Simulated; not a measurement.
# CsHgBr3, mode at q = (0, -0.5, -0.5) of 81.4i cm⁻¹, pattern of space group no. 127: energy from the parent against largest atomic shift, fitted and tested on a withheld row

The database entry behind the starting cell is an old determination (1928), so it need not match the best structure at ambient conditions.

System: CsHgBr3, mode at q = (0, -0.5, -0.5) of 81.4i cm⁻¹, pattern of space group no. 127, 2 Cs, 2 Hg and 6 Br in the cell. Cell as run: a = 5.533, b = 7.825, c = 7.825 Å, angles 90.0, 90.0, 90.0°, 10 atoms. From the study “CsHgBr3 (Pm-3m): following an unstable mode”.

Method: DFT PBEsol, scalar-relativistic, plane waves, PAW; PAW set soft_1. Settings shared by all rows: cutoff 420 eV, 6×6×6 k-mesh. Of the 4 patterns followed to their end from this parent, this one reaches the lowest energy. Another end point lies within 1 meV/atom; how such a difference moves with mesh and cutoff was not tested. Each path keeps the symmetry of its pattern, so a lower phase may lie along a pattern not tried. Spin-orbit coupling is left out, which can matter for the heavy elements here.

Results; the value marked ? is withheld:

```tsv
largest atomic shift (Å)	energy from the parent (meV/atom)
0	0.00
0.04	-0.71
0.08	-2.25
0.14	-4.28
0.22	?
0.32	23.65
```

Q: Fit the rows given and predict the energy from the parent at largest atomic shift = 0.22 Å.

**Law.** Measured from the parent, where it is zero, the energy is expanded in even powers of the amplitude, as for a mode whose two signs are alike. In symbols, E = c2 u² + c4 u⁴ + c6 u⁶, with energy from the parent in meV/atom.

**Fit.** Least squares on 4 rows gives c2 = -427.262, c4 = 11665.7 and c6 = -51150.3.

```tsv
largest atomic shift (Å)	computed	fit	computed − fit
0.04	-0.71	-0.654	-0.056
0.08	-2.25	-2.270	0.020
0.14	-4.28	-4.278	-0.002
0.32	23.65	23.650	0.000
```

The quadratic term is negative, so the parent is unstable along this mode; the fit's minimum lies at u = 0.146 Å, 4.3 meV/atom down.

**Prediction.** At largest atomic shift = 0.22 Å the law predicts 0.849 meV/atom. The computed value is -0.97 meV/atom, 1.819 below the prediction. The row lies between fitted rows, so this is an interpolation.

So the prediction fails: the law follows the fitted rows but not this one.

Wall times in the study that this comes from, which may hold more runs than are used here (PBEsol, CsHgBr3, cutoff 420 eV), all on 4 threads of Arm Neoverse V2, shared host:

| run | atoms | k-mesh | q-mesh | runs | wall time |
| --- | --- | --- | --- | --- | --- |
| SCF | 5 | 4×4×4 | – | 1 | 1.1 s |
| cell relaxation | 5 | 6×6×6 | – | 3 | 3.7 to 8.2 s each |
| DFPT phonons | 5 | 6×6×6 | – | 1 | 37 s |
| DFPT phonons | 5 | 6×6×6 | 2×2×2 | 3 | 2.8 to 2.9 min each |
| SCF | 5 | 6×6×6 | – | 2 | 1.7 s each |
| SCF | 10 | 6×6×6 | – | 24 | 4.9 to 17 s each |
| cell relaxation | 10 | 6×6×6 | – | 6 | 31 s to 2 min each |
| DFPT phonons | 10 | 6×6×6 | – | 2 | 19 to 21 min each |

[Logs are printed without paths, hosts, clocks, repeated set-up lines and the standing remarks that a program may print on its own settings, such as how far it seeks lower states.]

[Hosts, paths, dates, database ids (printed as entryN), source tags and the programs' standing remarks are cut or masked in the printed files.]
